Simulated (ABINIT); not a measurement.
# Be3N2 (P6_3/mmc): G0W0 with ABINIT, start to end, part 2 of 3

How does a plane-wave GW calculation on Be3N2 (P6_3/mmc) run from the first input to the gap?

ABINIT 10.8.3; PBEsol and many-body steps on it, plane waves. Known limits of the many-body steps: not at the basis limit.

So far. Step 2 (Ground state): The gap is indirect, with the least direct gap 1.31 eV higher.

## Step 3: Bands along the symmetry lines

Level of this step: DFT, PBEsol, plane waves, norm-conserving pseudopotentials (ABINIT).

The cheap functional maps the bands first; the places of the edges decide which points the dearer methods must see.

Contents of run.abi:

```
acell 3*1.0 Angstrom
rprim 
  2.841679226310 0.000000000023 0.000000000000
  -1.420839613175 2.460966399380 0.000000000000
  0.000000000000 0.000000000000 9.746841010000
ntypat 2
znucl 4 7
natom 10
typat 1 1 1 1 1 1 2 2 2 2
xred 
  0.333333333333 0.666666666667 0.078485970000
  0.666666666667 0.333333333333 0.578485970000
  0.666666666667 0.333333333333 0.921514030000
  0.333333333333 0.666666666667 0.421514030000
  0.000000000000 0.000000000000 0.250000000000
  0.000000000000 0.000000000000 0.750000000000
  0.000000000000 0.000000000000 0.000000000000
  0.000000000000 0.000000000000 0.500000000000
  0.333333333333 0.666666666667 0.250000000000
  0.666666666667 0.333333333333 0.750000000000
pp_dirpath "pseudos"
pseudos "Be.upf, N.upf"
ecut 38
iscf -2
irdden 1
kptopt 0
nkpt 39
kpt 
  0.00000000 0.00000000 0.00000000
  0.12500000 0.00000000 0.00000000
  0.25000000 0.00000000 0.00000000
  0.37500000 0.00000000 0.00000000
  0.50000000 0.00000000 0.00000000
  0.45833333 0.08333333 0.00000000
  0.41666666 0.16666666 0.00000000
  0.37500000 0.25000000 0.00000000
  0.33333333 0.33333333 0.00000000
  0.25000000 0.25000000 0.00000000
  0.16666666 0.16666666 0.00000000
  0.08333333 0.08333333 0.00000000
  0.00000000 0.00000000 0.00000000
  0.00000000 0.00000000 0.12500000
  0.00000000 0.00000000 0.25000000
  0.00000000 0.00000000 0.37500000
  0.00000000 0.00000000 0.50000000
  0.12500000 0.00000000 0.50000000
  0.25000000 0.00000000 0.50000000
  0.37500000 0.00000000 0.50000000
  0.50000000 0.00000000 0.50000000
  0.45833333 0.08333333 0.50000000
  0.41666666 0.16666666 0.50000000
  0.37500000 0.25000000 0.50000000
  0.33333333 0.33333333 0.50000000
  0.25000000 0.25000000 0.50000000
  0.16666666 0.16666666 0.50000000
  0.08333333 0.08333333 0.50000000
  0.00000000 0.00000000 0.50000000
  0.50000000 0.00000000 0.50000000
  0.50000000 0.00000000 0.37500000
  0.50000000 0.00000000 0.25000000
  0.50000000 0.00000000 0.12500000
  0.50000000 -0.00000000 0.00000000
  0.33333333 0.33333333 0.50000000
  0.33333333 0.33333333 0.37500000
  0.33333333 0.33333333 0.25000000
  0.33333333 0.33333333 0.12500000
  0.33333333 0.33333333 0.00000000
istwfk *1
nband 36
nbdbuf 9
tolwfr 1e-07
nstep 50
prtwf 0
prtvol 0
indata_prefix "in"
outdata_prefix "out"
tmpdata_prefix "tmp"
```

The run is started by

```sh
OMP_NUM_THREADS=1 mpirun -n 4 abinit run.abi > log
```

Numbers of over 12 decimals in the logs are rounded to 6 here.

Log:

```text
.Version 10.8.3 of ABINIT. v10.8.2 released Aug 2026.

 Symmetries : space group P6_3/m m c (#194); Bravais hP (primitive hexag.)
[... echo of the input left out ...]
== DATASET  1 ==================================================================
-   mpi_nproc: 4, omp_nthreads: 1 (-1 if OMP is not activated)

--- !DatasetInfo
iteration_state: {dtset: 1, }
dimensions: {natom: 10, nkpt: 39, mband: 36, nsppol: 1, nspinor: 1, nspden: 1, mpw: 5187, }
cutoff_energies: {ecut:  38.0, pawecutdg:  -1.0, }
electrons: {nelect:   4.40000000E+01, charge:   0.00000000E+00, occopt:   1.00000000E+00, tsmear:   1.00000000E-02, }

 Real(R)+Recip(G) space primitive vectors, cartesian coordinates (Bohr,Bohr^-1):
 R(1)=  5.3699955  0.0000000  0.0000000  G(1)=  0.1862199  0.1075141  0.0000000
 R(2)= -2.6849977  4.6505525  0.0000000  G(2)=  0.0000000  0.2150282  0.0000000
 R(3)=  0.0000000  0.0000000 18.4188601  G(3)=  0.0000000  0.0000000  0.0542922
 Unit cell volume ucvol=  4.5998241E+02 bohr^3
 Angles (23,13,12)=  9.00000000E+01  9.00000000E+01  1.20000000E+02 degrees

 getcut: wavevector=  0.0000  0.0000  0.0000  ngfft=  30  30 108
         ecut(hartree)=     38.000   => boxcut(ratio)=   2.01471

--- Pseudopotential description ------------------------------------------------
- Be Generated using ONCVPSP code by D. R. Hamann
-  4.00000   4.00000  180301                  znucl, zion, pspdat
12 -116133 1 -1 1358                          pspcod,pspxc,lmax,lloc,mmax
     nproj     2     2
  pspatm : epsatm=    3.86291605
         --- l  ekb(1:nproj) -->
             0   -7.966826   -2.672546
             1   -3.431835   -0.651830
 pspatm: atomic psp has been read  and splines computed

- N Generated using ONCVPSP code by D. R. Hamann
-  7.00000   5.00000  180301                  znucl, zion, pspdat
12 -116133 1 -1 1058                          pspcod,pspxc,lmax,lloc,mmax
     nproj     2     2
  pspatm : epsatm=    5.26508482
         --- l  ekb(1:nproj) -->
             0    7.464189    0.625868
[...]
pspatm: atomic psp has been read  and splines computed

--------------------------------------------------------------------------------

================================================================================
 prteigrs : about to open file out_EIG
 Non-SCF case, kpt    1 (  0.00000  0.00000  0.00000), residuals and eigenvalues=
  8.15E-08  4.61E-08  7.14E-08  5.92E-08  8.82E-08  8.88E-08  5.95E-08  2.21E-08
  3.00E-08  5.02E-08  1.54E-08  1.80E-08  4.80E-08  3.31E-08  9.59E-08  1.88E-08
  7.82E-08  3.43E-08  4.84E-08  9.04E-08  1.59E-08  2.47E-08  4.41E-08  5.51E-08
[...]
3.10E-05  1.69E-04  2.37E-06  4.32E-04
 -3.3805E+00 -3.3805E+00 -3.3800E+00 -3.3800E+00 -3.3345E+00 -3.3345E+00
 -3.9034E-01 -3.7109E-01 -3.4531E-01 -3.1131E-01 -7.0690E-02  1.4792E-02
  8.0769E-02  1.6651E-01  1.6651E-01  1.8018E-01  1.8018E-01  1.9206E-01
[...]
Non-SCF case, kpt   39 (  0.33333  0.33333  0.00000), residuals and eigenvalues=
[...]
4.3720E-01  5.0739E-01  5.0739E-01  5.2202E-01  6.2422E-01  6.6038E-01
  6.6051E-01  6.8630E-01  6.8711E-01  7.1460E-01  7.1621E-01  7.4161E-01

--- !ResultsGS
iteration_state: {dtset: 1, }
comment   : Summary of ground state results
lattice_vectors:
- [  5.3699955,   0.0000000,   0.0000000, ]
- [ -2.6849977,   4.6505525,   0.0000000, ]
- [  0.0000000,   0.0000000,  18.4188601, ]
lattice_lengths: [   5.37000,    5.37000,   18.41886, ]
lattice_angles: [ 90.000,  90.000, 120.000, ] # degrees, (23, 13, 12)
lattice_volume:   4.5998241E+02
convergence: {deltae:  0.000E+00, res2:  0.000E+00, residm:  9.977E-08, diffor:  0.000E+00, }
etotal    :  -1.25056710E+02
entropy   :   0.00000000E+00
fermie    :   2.09964007E-01
cartesian_stress_tensor: null
pressure_GPa: null
xred      :
- [  3.3333E-01,   6.6667E-01,   7.8486E-02, Be]
- [  6.6667E-01,   3.3333E-01,   5.7849E-01, Be]
- [  6.6667E-01,   3.3333E-01,   9.2151E-01, Be]
- [  3.3333E-01,   6.6667E-01,   4.2151E-01, Be]
- [  0.0000E+00,   0.0000E+00,   2.5000E-01, Be]
- [  0.0000E+00,   0.0000E+00,   7.5000E-01, Be]
- [  0.0000E+00,   0.0000E+00,  -1.3878E-17,  N]
- [  0.0000E+00,   0.0000E+00,   5.0000E-01,  N]
- [  3.3333E-01,   6.6667E-01,   2.5000E-01,  N]
- [  6.6667E-01,   3.3333E-01,   7.5000E-01,  N]
cartesian_forces: null
force_length_stats: {min: null, max: null, mean: null, }

 Integrated electronic density in atomic spheres:
 ------------------------------------------------
 Atom  Sphere_radius  Integrated_density
[...]
================================================================================

 ----iterations are completed or convergence reached----

 Mean square residual over all n,k,spin=   42.368E-09; max=  99.775E-09
 reduced coordinates (array xred) for   10 atoms
[...]
0.333333333333      0.666666666667      0.250000000000
       0.666666666667      0.333333333333      0.750000000000

 cartesian coordinates (angstrom) at end:
[...]
length scales=  1.889726125908  1.889726125908  1.889726125908 bohr
              =  1.000000000000  1.000000000000  1.000000000000 angstroms
 prteigrs : about to open file out_EIG
 Eigenvalues (hartree) for nkpt=  39  k points:
 kpt#   1, nband= 36, wtk=  1.00000, kpt=  0.0000  0.0000  0.0000 (reduced coord)
[...]
kpt#   2, nband= 36, wtk=  1.00000, kpt=  0.1250  0.0000  0.0000 (reduced coord)
[...]
kpt#   3, nband= 36, wtk=  1.00000, kpt=  0.2500  0.0000  0.0000 (reduced coord)
[...]
kpt#  38, nband= 36, wtk=  1.00000, kpt=  0.3333  0.3333  0.1250 (reduced coord)
[...]
0.68660    0.71192    0.71247    0.73376
 kpt#  39, nband= 36, wtk=  1.00000, kpt=  0.3333  0.3333  0.0000 (reduced coord)
[...]
0.05313    0.08542    0.08595    0.09628    0.09628    0.18859    0.40281    0.43720
   0.43720    0.50739    0.50739    0.52202    0.62422    0.66038    0.66051    0.68630
   0.68711    0.71460    0.71621    0.74161

== END DATASET(S) ==============================================================
================================================================================

 -outvars: echo values of variables after computation  --------
            nband          36
             nkpt          39
          spgroup         194
 [... the other variables as echoed above ...]

 Calculation completed.
```

The job ended after 28 s (4 MPI ranks of Arm Neoverse V1, shared host; peak memory 0.37 GiB; 1.9 min of CPU time).

Numbers from this step:

| Item | Value |
| --- | --- |
| gap | 3.248 eV |
| k of the valence top | 0, 0, 0 |
| k of the conduction bottom | 0.5, 0, 0 |
| least direct gap | 4.645 eV |

The gap is 3.248 eV, −0.163 eV from the run before at this level.

The electronic bands at the labelled points (eV, zero at the top of the highest filled band):

```
    point  band 19  band 20  band 21  band 22  band 23  band 24  band 25  band 26
        Γ    -0.49    -0.40     0.00     0.00     6.09     7.08     7.72     8.41
  halfway    -1.50    -1.45    -0.88    -0.73     5.88     6.70     7.63     7.67
        M    -2.23    -2.05    -1.44    -1.40     3.25     5.05     7.30     7.48
  halfway    -3.41    -2.35    -2.29    -0.82     4.11     6.45     6.93     7.61
        K    -3.37    -3.09    -3.09    -0.58     5.25     6.18     6.18     8.09
  halfway    -1.77    -1.67    -1.08    -1.01     5.99     7.54     7.76     7.96
        Γ    -0.49    -0.40     0.00     0.00     6.09     7.08     7.72     8.41
  halfway    -0.37    -0.37    -0.05    -0.05     6.32     7.01     7.78     8.51
        A    -0.19    -0.19    -0.19    -0.19     6.74     6.74     8.03     8.03
  halfway    -1.19    -1.19    -1.02    -1.02     6.24     6.24     7.61     7.61
        L    -2.06    -2.06    -1.74    -1.74     4.41     4.41     6.93     6.93
  halfway    -3.04    -3.04    -1.61    -1.61     5.27     5.27     7.53     7.53
        H    -3.01    -3.01    -1.66    -1.66     5.94     5.94     6.67     6.67
  halfway    -2.01    -2.01    -0.93    -0.93     6.70     6.70     7.61     7.61
        A    -0.19    -0.19    -0.19    -0.19     6.74     6.74     8.03     8.03
jump to L    -2.06    -2.06    -1.74    -1.74     4.41     4.41     6.93     6.93
  halfway    -2.10    -2.05    -1.70    -1.49     3.63     4.95     7.12     7.15
        M    -2.23    -2.05    -1.44    -1.40     3.25     5.05     7.30     7.48
jump to H    -3.01    -3.01    -1.66    -1.66     5.94     5.94     6.67     6.67
  halfway    -3.05    -3.05    -2.54    -0.91     5.66     6.05     6.05     7.84
        K    -3.37    -3.09    -3.09    -0.58     5.25     6.18     6.18     8.09
```

## Step 4: Empty states on the mesh, 6×6×2 mesh, 513 bands

The sums over transitions need many empty states on a uniform mesh; this step solves for them.

Contents of run.abi:

```
acell 3*1.0 Angstrom
rprim 
  2.841679226310 0.000000000023 0.000000000000
  -1.420839613175 2.460966399380 0.000000000000
  0.000000000000 0.000000000000 9.746841010000
ntypat 2
znucl 4 7
natom 10
typat 1 1 1 1 1 1 2 2 2 2
xred 
  0.333333333333 0.666666666667 0.078485970000
  0.666666666667 0.333333333333 0.578485970000
  0.666666666667 0.333333333333 0.921514030000
  0.333333333333 0.666666666667 0.421514030000
  0.000000000000 0.000000000000 0.250000000000
  0.000000000000 0.000000000000 0.750000000000
  0.000000000000 0.000000000000 0.000000000000
  0.000000000000 0.000000000000 0.500000000000
  0.333333333333 0.666666666667 0.250000000000
  0.666666666667 0.333333333333 0.750000000000
pp_dirpath "pseudos"
pseudos "Be.upf, N.upf"
ecut 38
ngkpt 6 6 2
nshiftk 1
shiftk 0 0 0
kptopt 1
chksymbreak 0
iscf -2
irdden 1
istwfk *1
nband 513
nbdbuf 46
tolwfr 1e-09
nstep 60
prtvol 0
indata_prefix "in"
outdata_prefix "out"
tmpdata_prefix "tmp"
```

Log:

```text
.Version 10.8.3 of ABINIT. v10.8.2 released Aug 2026.

 Symmetries : space group P6_3/m m c (#194); Bravais hP (primitive hexag.)
[... echo of the input left out ...]
== DATASET  1 ==================================================================
-   mpi_nproc: 4, omp_nthreads: 1 (-1 if OMP is not activated)

--- !DatasetInfo
iteration_state: {dtset: 1, }
dimensions: {natom: 10, nkpt: 14, mband: 513, nsppol: 1, nspinor: 1, nspden: 1, mpw: 5176, }
cutoff_energies: {ecut:  38.0, pawecutdg:  -1.0, }
electrons: {nelect:   4.40000000E+01, charge:   0.00000000E+00, occopt:   1.00000000E+00, tsmear:   1.00000000E-02, }

 Real(R)+Recip(G) space primitive vectors, cartesian coordinates (Bohr,Bohr^-1):
 R(1)=  5.3699955  0.0000000  0.0000000  G(1)=  0.1862199  0.1075141  0.0000000
 R(2)= -2.6849977  4.6505525  0.0000000  G(2)=  0.0000000  0.2150282  0.0000000
 R(3)=  0.0000000  0.0000000 18.4188601  G(3)=  0.0000000  0.0000000  0.0542922
 Unit cell volume ucvol=  4.5998241E+02 bohr^3
 Angles (23,13,12)=  9.00000000E+01  9.00000000E+01  1.20000000E+02 degrees

 getcut: wavevector=  0.0000  0.0000  0.0000  ngfft=  30  30 108
         ecut(hartree)=     38.000   => boxcut(ratio)=   2.01471

--- Pseudopotential description ------------------------------------------------
- Be Generated using ONCVPSP code by D. R. Hamann
-  4.00000   4.00000  180301                  znucl, zion, pspdat
12 -116133 1 -1 1358                          pspcod,pspxc,lmax,lloc,mmax
     nproj     2     2
  pspatm : epsatm=    3.86291605
         --- l  ekb(1:nproj) -->
             0   -7.966826   -2.672546
             1   -3.431835   -0.651830
 pspatm: atomic psp has been read  and splines computed

- N Generated using ONCVPSP code by D. R. Hamann
-  7.00000   5.00000  180301                  znucl, zion, pspdat
12 -116133 1 -1 1058                          pspcod,pspxc,lmax,lloc,mmax
     nproj     2     2
  pspatm : epsatm=    5.26508482
         --- l  ekb(1:nproj) -->
             0    7.464189    0.625868
[...]
pspatm: atomic psp has been read  and splines computed

--------------------------------------------------------------------------------

================================================================================
 prteigrs : about to open file out_EIG
 Non-SCF case, kpt    1 (  0.00000  0.00000  0.00000), residuals and eigenvalues=
  6.02E-10  7.30E-10  7.72E-10  6.00E-10  5.99E-10  8.89E-10  1.89E-10  2.09E-10
  1.53E-10  1.29E-10  5.11E-10  3.99E-10  4.88E-10  5.63E-10  8.92E-10  2.37E-11
  4.28E-10  1.49E-11  6.56E-10  5.16E-10  2.56E-11  6.90E-10  2.61E-10  5.17E-10
[...]
2.57E-03
 -3.3805E+00 -3.3805E+00 -3.3800E+00 -3.3800E+00 -3.3345E+00 -3.3345E+00
 -3.9034E-01 -3.7109E-01 -3.4531E-01 -3.1131E-01 -7.0690E-02  1.4792E-02
  8.0769E-02  1.6651E-01  1.6651E-01  1.8018E-01  1.8018E-01  1.9206E-01
[...]
7.4925E+00  7.4931E+00  7.4978E+00  7.5001E+00  7.5009E+00  7.5057E+00
  7.5099E+00  7.5284E+00  7.5342E+00  7.5415E+00  7.5487E+00  7.5528E+00
[...]
prteigrs : prtvol=0 or 1, do not print more k-points.

--- !ResultsGS
iteration_state: {dtset: 1, }
comment   : Summary of ground state results
lattice_vectors:
- [  5.3699955,   0.0000000,   0.0000000, ]
- [ -2.6849977,   4.6505525,   0.0000000, ]
- [  0.0000000,   0.0000000,  18.4188601, ]
lattice_lengths: [   5.37000,    5.37000,   18.41886, ]
lattice_angles: [ 90.000,  90.000, 120.000, ] # degrees, (23, 13, 12)
lattice_volume:   4.5998241E+02
convergence: {deltae:  0.000E+00, res2:  0.000E+00, residm:  9.990E-10, diffor:  0.000E+00, }
etotal    :  -1.25056710E+02
entropy   :   0.00000000E+00
fermie    :   2.09964007E-01
cartesian_stress_tensor: null
pressure_GPa: null
xred      :
- [  3.3333E-01,   6.6667E-01,   7.8486E-02, Be]
- [  6.6667E-01,   3.3333E-01,   5.7849E-01, Be]
- [  6.6667E-01,   3.3333E-01,   9.2151E-01, Be]
- [  3.3333E-01,   6.6667E-01,   4.2151E-01, Be]
- [  0.0000E+00,   0.0000E+00,   2.5000E-01, Be]
- [  0.0000E+00,   0.0000E+00,   7.5000E-01, Be]
- [  0.0000E+00,   0.0000E+00,  -1.3878E-17,  N]
- [  0.0000E+00,   0.0000E+00,   5.0000E-01,  N]
- [  3.3333E-01,   6.6667E-01,   2.5000E-01,  N]
- [  6.6667E-01,   3.3333E-01,   7.5000E-01,  N]
cartesian_forces: null
force_length_stats: {min: null, max: null, mean: null, }

 Integrated electronic density in atomic spheres:
 ------------------------------------------------
 Atom  Sphere_radius  Integrated_density
[...]
================================================================================

 ----iterations are completed or convergence reached----

 Mean square residual over all n,k,spin=   39.934E-11; max=  99.896E-11
 reduced coordinates (array xred) for   10 atoms
[...]
0.333333333333      0.666666666667      0.250000000000
       0.666666666667      0.333333333333      0.750000000000

 cartesian coordinates (angstrom) at end:
    1     -1.333e-11     1.640644     0.764990
    2      1.420840     0.820322     5.638411
    3      1.420840     0.820322     8.981851
[...]
9     -1.333e-11     1.640644     2.436710
   10      1.420840     0.820322     7.310131
 length scales=  1.889726125908  1.889726125908  1.889726125908 bohr
              =  1.000000000000  1.000000000000  1.000000000000 angstroms
 prteigrs : about to open file out_EIG
 Eigenvalues (hartree) for nkpt=  14  k points:
 kpt#   1, nband=513, wtk=  0.01389, kpt=  0.0000  0.0000  0.0000 (reduced coord)
[...]
7.47735    7.49025    7.49251    7.49308    7.49784    7.50007    7.50087    7.50568
   7.50994    7.52840    7.53418    7.54148    7.54871    7.55276    7.56881    7.57113
   7.58162
 prteigrs : prtvol=0 or 1, do not print more k-points.

== END DATASET(S) ==============================================================
================================================================================

 -outvars: echo values of variables after computation  --------
            nband         513
             nkpt          14
          spgroup         194
 [... the other variables as echoed above ...]

 Calculation completed.
```

Elapsed: 14 min, on 4 MPI ranks; peak memory 0.89 GiB; 56 min of CPU time.

This step gave:

```yaml
gap: 3.248 eV
k_of_the_valence_top: 0, 0, 0
k_of_the_conduction_bottom: 0.5, 0, 0
least_direct_gap: 4.645 eV
k_points_computed: 14
lowest_point_of_the_top_converged_band_above_the_valence_top: 186.1496 eV
```

On this mesh the gap is 3.248 eV.

(Continued in part 3 of 3.)

[Paths, hosts, dates, memory and timing lines, banners, echoed tables and standing remarks are left out of the program output.]

[Logs are printed without paths, hosts, clocks, repeated set-up lines and the standing remarks that a program may print on its own settings, such as how far it seeks lower states.]

[Runs of the session that timed out or met a known fault of the program may be left out.]

[Hosts, paths, dates, database ids (printed as entryN), source tags and the programs' standing remarks are cut or masked in the printed files.]

[G0W0 gaps are taken among the corrected bands and points alone; a level outside them can change the order at an edge.]

[Where the unnamed code stands beside ABINIT at settings called matched, ABINIT's density can come from a denser mesh and the files from another edition; pairs whose starting gaps differed by over 0.03 eV were left out, so agreement reads better than it is.]
